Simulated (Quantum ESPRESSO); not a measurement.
Some values are withheld and marked by numbers in brackets.

**ZnS (F-43m): converging a phonon run**

The structure is cubic, space group F-43m (No. 216). The conventional cell has a = 5.298 Å, b = 5.298 Å, c = 5.298 Å, α = 90.00°, β = 90.00°, γ = 90.00°. Nearest to Zn lie 4 S at 2.29 Å. S has 4 Zn at 2.29 Å nearest. Farther neighbours and most contacts between anions are not listed.

- method: DFT LDA, scalar-relativistic, plane waves, PseudoDojo norm-conserving pseudopotentials
- program: Quantum ESPRESSO 7.5
- settings of one run: cutoff 92 Ry, 8×8×8 k-mesh, fixed occupations, response threshold 1.00e-18, field response on, q point (0, 0, 0)
- notes: The database entry behind the starting cell differs from later determinations by our own check (about 0.1 % short). These are harmonic frequencies at zero temperature: anharmonic shifts and linewidths and thermal expansion are left out.
- space group after relaxation: F-43m
- volume per atom: 18.6 Å³
- gap on the k-mesh: 2.12 eV
- highest optical zone-centre mode (no LO-TO term): 291.2 cm⁻¹
- highest mode moved by the LO-TO term: [1]
- mean high-frequency dielectric constant: 6.35
- largest Born charge in size (third of the trace): 1.93 e
- mean static dielectric constant: 9.02
- imaginary optical modes at the zone centre (no q mesh in this session): none
- shift between the two tightest values of k divisions: 0 cm⁻¹

**Question.** What are the withheld values?

[1] highest mode moved by the LO-TO term (ZnS): 347.1 cm⁻¹. Along the directions run, the highest mode that the macroscopic field moves lies at 347 cm⁻¹.

Measured cost of this study's runs, whether or not they are used above (LDA, ZnS, 2 atoms), on shared hosts:

| program | run | k-mesh | cutoff | hardware | runs | wall time |
| --- | --- | --- | --- | --- | --- | --- |
| Quantum ESPRESSO's pw.x | SCF | 4×4×4 to 16×16×16 | 92 Ry | 8 MPI ranks of Arm Neoverse V2 | 8 | 2 to 18 s each |
| Quantum ESPRESSO's pw.x | cell relaxation | 8×8×8 | 110 Ry | 8 MPI ranks of Arm Neoverse V2 | 1 | 29 s |
| Quantum ESPRESSO's ph.x | phonons by linear response | 8×8×8 to 16×16×16 | 92 Ry | 8 MPI ranks of Arm Neoverse V2 | 6 | 2.1 to 9.8 min each |
| Quantum ESPRESSO's dynmat.x | zone-centre modes, IR and Raman | 8×8×8 | 92 Ry | 1 thread of Arm Neoverse V2 | 2 | 0.45 s each |
| Quantum ESPRESSO's ph.x | phonons by linear response (altered settings) | 4×4×4 to 6×6×6 | 92 Ry | 8 MPI ranks of Arm Neoverse V2 | 2 | 34 to 65 s each |

Each time is that of one step. Some steps read the files of earlier runs, which need not all be listed here.

[Hosts, paths, dates, database ids (printed as entryN), source tags and the programs' standing remarks are cut or masked in the printed files.]
